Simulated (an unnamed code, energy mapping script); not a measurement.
**NaTiS2: energy mapping under PBE**

Wanted: the magnetic order of NaTiS2, its couplings and an estimate of its ordering temperature, by PBE.

Main program and level: unnamed code; PBE; plane waves, collinear spin, no spin–orbit coupling.

Most raw output is cut from this account.

In doubt: warnings of the run leave room for a lower electronic state (step 10), so energies may not be the lowest and differences between runs may mislead.

## (1) Starting point

It takes space group R-3m (No. 166, trigonal). The conventional cell has a = 3.469 Å, b = 3.469 Å, c = 20.580 Å, α = 90.00°, β = 90.00°, γ = 120.00°. Nearest to Na lie 6 S at 2.98 Å. Nearest to Ti lie 6 S at 2.35 Å. Nearest to S lie 3 Ti at 2.35 Å and 3 Na at 2.98 Å. Farther neighbours and most contacts between anions are not listed.

Structure file:

```cif
data_structure
_symmetry_space_group_name_H-M 'P 1'
_symmetry_Int_Tables_number 1
_cell_length_a 7.1464
_cell_length_b 7.1464
_cell_length_c 7.1464
_cell_angle_alpha 28.093
_cell_angle_beta 28.093
_cell_angle_gamma 28.093
_cell_volume 71.49
loop_
_atom_site_label
_atom_site_type_symbol
_atom_site_fract_x
_atom_site_fract_y
_atom_site_fract_z
_atom_site_occupancy
Na1 Na 0.50000 0.50000 0.50000 1
Ti2 Ti 0.00000 0.00000 0.00000 1
S3 S 0.27400 0.27400 0.27400 1
S4 S 0.72600 0.72600 0.72600 1
```

No correction acts on the open shell here, which makes this the cheap baseline.

## (2) Parallel start in cell A (8 atoms)

Each cell gets its own parallel run on the same mesh, so that most of the mesh error cancels in the differences.

input.yaml reads:

```yaml
crystal:
  lattice:
    - [-3.469, 0.0, 0.0]
    - [0.0, 6.008484252, 0.0]
    - [1.7345, -1.001414042, -6.86]
  atoms:
    - { symbol: Na, position: [0.25, 0.75, 0.5] }
    - { symbol: Na, position: [0.75, 0.25, 0.5] }
    - { symbol: Ti, position: [0.0, 0.0, 0.0], spin: 1.0 }
    - { symbol: Ti, position: [0.5, 0.5, 0.0], spin: 1.0 }
    - { symbol: S, position: [0.589, 0.863, 0.178] }
    - { symbol: S, position: [0.089, 0.363, 0.178] }
    - { symbol: S, position: [0.911, 0.637, 0.822] }
    - { symbol: S, position: [0.411, 0.137, 0.822] }
magnetization:
  spin_polarized: true
kpoints:
  mp_grid: { grid: [8, 5, 8] }
hamiltonian:
  xc: pbe
scf:
  occupations: { method: fermi_dirac, width: 0.05 }
output:
  eigenvalues: true
```

Command:

```bash
dft run input.yaml --threads 4 --pin off --max-ram 8192MiB --backend cpu --events-out ev --progress --plain --runs-dir out
```

Run time: 30 s. Hardware: 4 threads of Arm Neoverse V2, shared host; peak memory 1 GiB.

Spin moment in the sphere by atom:

```tsv
atom	spin moment in the sphere (μB)
Na1	0.005
Na2	0.005
Ti3	0.362
Ti4	0.362
S5	0.005
S6	0.005
S7	0.005
S8	0.005
```

The run ends ferromagnetic.

## (3) Order 2: compensated +−, cell A of 8 atoms

This order reverses 2 of the 6 neighbours at 7.15 Å, counted for an average magnetic atom.

input.yaml: that of step 2 with these lines changed.

```diff
@@ -9,3 +9,3 @@
     - { symbol: Ti, position: [0.0, 0.0, 0.0], spin: 1.0 }
-    - { symbol: Ti, position: [0.5, 0.5, 0.0], spin: 1.0 }
+    - { symbol: Ti, position: [0.5, 0.5, 0.0], spin: -1.0 }
     - { symbol: S, position: [0.589, 0.863, 0.178] }
```

Run time: 3 min. Hardware: 4 threads; peak memory 2.2 GiB; 12 min of CPU time.

Spin moment in the sphere by atom:

```tsv
atom	spin moment in the sphere (μB)
Na1	-0.005
Na2	-0.005
Ti3	-0.362
Ti4	-0.362
S5	-0.005
S6	-0.005
S7	-0.005
S8	-0.005
```

The run ends ferromagnetic, not as typed: a moment turned or collapsed in the SCF or in the program's search for a lower state.

## (4) Run 3 (parallel; cell B, 12 atoms)

The parallel order again, as the reference for this cell.

input.yaml reads:

```yaml
crystal:
  lattice:
    - [-3.469, 0.0, 0.0]
    - [0.0, -4.005656168, -6.86]
    - [1.7345, -5.00707021, 6.86]
  atoms:
    - { symbol: Na, position: [0.666666667, 0.833333333, 0.333333333] }
    - { symbol: Na, position: [0.0, 0.5, 0.0] }
    - { symbol: Na, position: [0.333333333, 0.166666667, 0.666666667] }
    - { symbol: Ti, position: [0.333333333, 0.666666667, 0.666666667], spin: 1.0 }
    - { symbol: Ti, position: [0.666666667, 0.333333333, 0.333333333], spin: 1.0 }
    - { symbol: Ti, position: [0.0, 0.0, 0.0], spin: 1.0 }
    - { symbol: S, position: [0.516, 0.21, 0.032] }
    - { symbol: S, position: [0.849333333, 0.876666667, 0.698666667] }
    - { symbol: S, position: [0.182666667, 0.543333333, 0.365333333] }
    - { symbol: S, position: [0.817333333, 0.456666667, 0.634666667] }
    - { symbol: S, position: [0.150666667, 0.123333333, 0.301333333] }
    - { symbol: S, position: [0.484, 0.79, 0.968] }
magnetization:
  spin_polarized: true
kpoints:
  mp_grid: { grid: [8, 4, 8] }
hamiltonian:
  xc: pbe
scf:
  occupations: { method: fermi_dirac, width: 0.05 }
output:
  eigenvalues: true
```

The job ended after 47 s (4 threads; peak memory 1.6 GiB; 3 min of CPU time).

The run ends ferromagnetic. For each magnetic atom its energy differs from the parallel run of the first cell by -1.78 meV, an error that one common reference would have brought in.

## (5) Order 4: uncompensated ++−, cell B of 12 atoms

This order reverses 4 of the 6 neighbours at 7.15 Å, counted for an average magnetic atom.

input.yaml: that of step 4 with these lines changed.

```diff
@@ -11,3 +11,3 @@
     - { symbol: Ti, position: [0.666666667, 0.333333333, 0.333333333], spin: 1.0 }
-    - { symbol: Ti, position: [0.0, 0.0, 0.0], spin: 1.0 }
+    - { symbol: Ti, position: [0.0, 0.0, 0.0], spin: -1.0 }
     - { symbol: S, position: [0.516, 0.21, 0.032] }
```

It took 61 s on 4 threads; peak memory 1.6 GiB.

The run ends ferromagnetic, not as typed: a moment turned or collapsed in the SCF or in the program's search for a lower state.

## (6) Parallel start in cell C (12 atoms)

This run holds the same structure in another cell (a 3.469 → 6.008 Å, b 7.944 → 6.008 Å, c 8.668 → 7.146 Å, α 113.1 → 81.9°, β 101.5 → 73.7°, γ 90.0 → 60.0°).

input.yaml reads:

```yaml
crystal:
  lattice:
    - [-5.2035, -3.004242126, 0.0]
    - [-5.2035, 3.004242126, 0.0]
    - [-1.7345, -1.001414042, -6.86]
  atoms:
    - { symbol: Na, position: [0.166666667, 0.666666667, 0.5] }
    - { symbol: Na, position: [0.833333333, 0.333333333, 0.5] }
    - { symbol: Na, position: [0.5, 0.0, 0.5] }
    - { symbol: Ti, position: [0.666666667, 0.666666667, 0.0], spin: 1.0 }
    - { symbol: Ti, position: [0.333333333, 0.333333333, 0.0], spin: 1.0 }
    - { symbol: Ti, position: [0.0, 0.0, 0.0], spin: 1.0 }
    - { symbol: S, position: [0.940666667, 0.666666667, 0.178] }
    - { symbol: S, position: [0.607333333, 0.333333333, 0.178] }
    - { symbol: S, position: [0.274, 0.0, 0.178] }
    - { symbol: S, position: [0.392666667, 0.666666667, 0.822] }
    - { symbol: S, position: [0.059333333, 0.333333333, 0.822] }
    - { symbol: S, position: [0.726, 0.0, 0.822] }
magnetization:
  spin_polarized: true
kpoints:
  mp_grid: { grid: [5, 5, 4] }
hamiltonian:
  xc: pbe
scf:
  occupations: { method: fermi_dirac, width: 0.05 }
output:
  eigenvalues: true
```

Run time: 26 s. Hardware: 4 threads; peak memory 1.1 GiB.

The run ends non-magnetic, not as typed: a moment turned or collapsed in the SCF or in the program's search for a lower state.

## (7) Run 6 (parallel; cell D, 8 atoms)

A new cell needs its own zero of energy.

input.yaml reads:

```yaml
crystal:
  lattice:
    - [1.7345, -3.004242126, 0.0]
    - [3.469, 0.0, 0.0]
    - [1.7345, -1.001414042, 13.72]
  atoms:
    - { symbol: Na, position: [0.75, 0.75, 0.75] }
    - { symbol: Na, position: [0.25, 0.25, 0.25] }
    - { symbol: Ti, position: [0.0, 0.0, 0.0], spin: 1.0 }
    - { symbol: Ti, position: [0.5, 0.5, 0.5], spin: 1.0 }
    - { symbol: S, position: [0.863, 0.863, 0.411] }
    - { symbol: S, position: [0.363, 0.363, 0.911] }
    - { symbol: S, position: [0.637, 0.637, 0.089] }
    - { symbol: S, position: [0.137, 0.137, 0.589] }
magnetization:
  spin_polarized: true
kpoints:
  mp_grid: { grid: [9, 9, 9] }
hamiltonian:
  xc: pbe
scf:
  occupations: { method: fermi_dirac, width: 0.05 }
output:
  eigenvalues: true
```

Wall time 26 s (4 threads); peak memory 0.96 GiB.

The run ends ferromagnetic. For each magnetic atom its energy differs from the parallel run of the first cell by -0.22 meV, an error that one common reference would have brought in.

## (8) Compensated +− start in cell D (8 atoms)

This order reverses 6 of the 6 neighbours at 7.15 Å, counted for an average magnetic atom.

input.yaml: that of step 7 with these lines changed.

```diff
@@ -9,3 +9,3 @@
     - { symbol: Ti, position: [0.0, 0.0, 0.0], spin: 1.0 }
-    - { symbol: Ti, position: [0.5, 0.5, 0.5], spin: 1.0 }
+    - { symbol: Ti, position: [0.5, 0.5, 0.5], spin: -1.0 }
     - { symbol: S, position: [0.863, 0.863, 0.411] }
```

Run time: 20 s. Hardware: 4 threads; peak memory 0.93 GiB; 78 s of CPU time.

The run ends antiferromagnetic, 1.34 meV a magnetic atom below the parallel order of its cell (energies taken at zero occupation width, not the printed F).

## (9) Parallel start in cell E (8 atoms)

This run holds the same structure in another cell (b 3.469 → 6.008 Å, c 13.865 → 7.146 Å, α 82.8 → 106.3°, β 82.8 → 90.0°, γ 60.0 → 90.0°).

input.yaml reads:

```yaml
crystal:
  lattice:
    - [-1.7345, 3.004242126, 0.0]
    - [-5.2035, -3.004242126, 0.0]
    - [1.7345, 1.001414042, 6.86]
  atoms:
    - { symbol: Na, position: [0.5, 0.0, 0.5] }
    - { symbol: Na, position: [0.0, 0.5, 0.5] }
    - { symbol: Ti, position: [0.5, 0.5, 0.0], spin: 1.0 }
    - { symbol: Ti, position: [0.0, 0.0, 0.0], spin: 1.0 }
    - { symbol: S, position: [0.5, 0.774, 0.822] }
    - { symbol: S, position: [0.0, 0.274, 0.822] }
    - { symbol: S, position: [0.5, 0.226, 0.178] }
    - { symbol: S, position: [0.0, 0.726, 0.178] }
magnetization:
  spin_polarized: true
kpoints:
  mp_grid: { grid: [7, 5, 4] }
hamiltonian:
  xc: pbe
scf:
  occupations: { method: fermi_dirac, width: 0.05 }
output:
  eigenvalues: true
```

The job ended after 12 s (4 threads; peak memory 0.71 GiB).

The run ends ferromagnetic. For each magnetic atom its energy differs from the parallel run of the first cell by -0.90 meV, an error that one common reference would have brought in.

## (10) Order 9: compensated +−, cell E of 8 atoms

input.yaml: that of step 9 with these lines changed.

```diff
@@ -9,3 +9,3 @@
     - { symbol: Ti, position: [0.5, 0.5, 0.0], spin: 1.0 }
-    - { symbol: Ti, position: [0.0, 0.0, 0.0], spin: 1.0 }
+    - { symbol: Ti, position: [0.0, 0.0, 0.0], spin: -1.0 }
     - { symbol: S, position: [0.5, 0.774, 0.822] }
```

Elapsed: 56 s, on 4 threads; peak memory 0.91 GiB.

The run ends ferromagnetic, not as typed: a moment turned or collapsed in the SCF or in the program's search for a lower state.

## (11) The fit

Each energy difference is a sum of couplings weighted by the pairs that the order reverses. A few near shells are fitted to the differences by least squares. Energies are those extrapolated to zero occupation width, not the free energies F.

The orders side by side; each is measured from the parallel order in the same cell and on the same mesh:

```tsv
order	atoms	energy (meV a magnetic atom)	moments (μB)	moments kept as typed	opposed neighbours at 7.15 Å
parallel in cell A	8	0.00	0.36	yes	0
compensated +− in cell A (typed; ended ferromagnetic)	8	0.00	0.36	no	2
parallel in cell B	12	0.00	0.39	yes	0
uncompensated ++− in cell B (typed; ended ferromagnetic)	12	0.00	0.39	no	4
parallel in cell C (typed; ended non-magnetic)	12	-	0.00	no	0
parallel in cell D	8	0.00	0.37	yes	0
compensated +− in cell D	8	-1.34	0.39	yes	6
parallel in cell E	8	0.00	0.36	yes	0
compensated +− in cell E (typed; ended ferromagnetic)	8	0.00	0.36	no	4
```

Couplings from the energies, with E = −Σ J e·e over ordered pairs:

```tsv
pair	distance (Å)	neighbours	J (meV)
Ti–Ti	7.15	6	-0.111
```

These orders cannot tell some unfitted shells from fitted ones: the value at 7.15 Å holds J(7.15) + J(7.94) + 2 J(8.67); other unfitted shells add to the values wholly or in part. No temperature is drawn.

Limits of this fit: the pairs at 3.47 and 6.01 Å are left out of the fit, though near enough to matter; some orders lost their moments or signs, so no temperature is drawn from a model of fixed moments; one energy difference fixes this value, which holds the part of every shell that the order reverses; 4 of the orders did not finish or lost their signs.

## (12) What came out

| Item | Value |
| --- | --- |
| lowest order tried | compensated +− in cell D |
| largest fitted value (a combination of shells), Ti–Ti at 7.15 Å | -0.111 meV |

What this shows: Of the orders tried, NaTiS2 prefers the order “compensated +− in cell D” under PBE, with 6 of 6 neighbours at 7.15 Å opposed. Orders that were not tried, spirals among them, may lie lower. The largest fitted value is -0.11 meV, at 7.15 Å. It is a combination of shells that these orders cannot split, so neither its size nor its sign can be laid on that pair alone. The orders also reverse pairs at 7.94, 8.67 and 9.96 Å, which are not fitted, so the fitted values hold their part too. No fitted order reverses the pairs at 9.18, 10.41 and 12.02 Å, so their coupling is unknown and is set to zero in the model. 1 energy difference fixes 1 coupling with none to spare, so the fit tests nothing. In the fitted orders moments change by up to 4.7 % against the parallel run of the same cell, so their size stays put. Orders that lost their signs are left out of the fit. The pairs at 3.47, 6.01 and 6.94 Å are nearer than the strongest fitted shell or at most 15 % farther, and these orders do not fix their coupling, so no ordering temperature is given. Every order is gapless on its mesh at this level. In a metal exchange reaches farther, and a short model of fixed moments is less apt; where the compound is in fact an insulator, these couplings come from a wrongly metallic state. With a near shell that the orders cannot separate, no temperature is given. Some orders lost their moments or signs, so a model of fixed moments fits this crystal badly and no temperature is given.

[Logs and program files are shortened in this print: banners, set-up blocks, solver, clock and traceback lines can be left out without a mark of their own.]

[Logs are printed without paths, hosts, clocks, repeated set-up lines and the standing remarks that a program may print on its own settings, such as how far it seeks lower states.]

[Hosts, paths, dates, database ids (printed as entryN), source tags and the programs' standing remarks are cut or masked in the printed files.]

[Where a cell is said to come from a database of computed structures, the database is the Materials Project.]
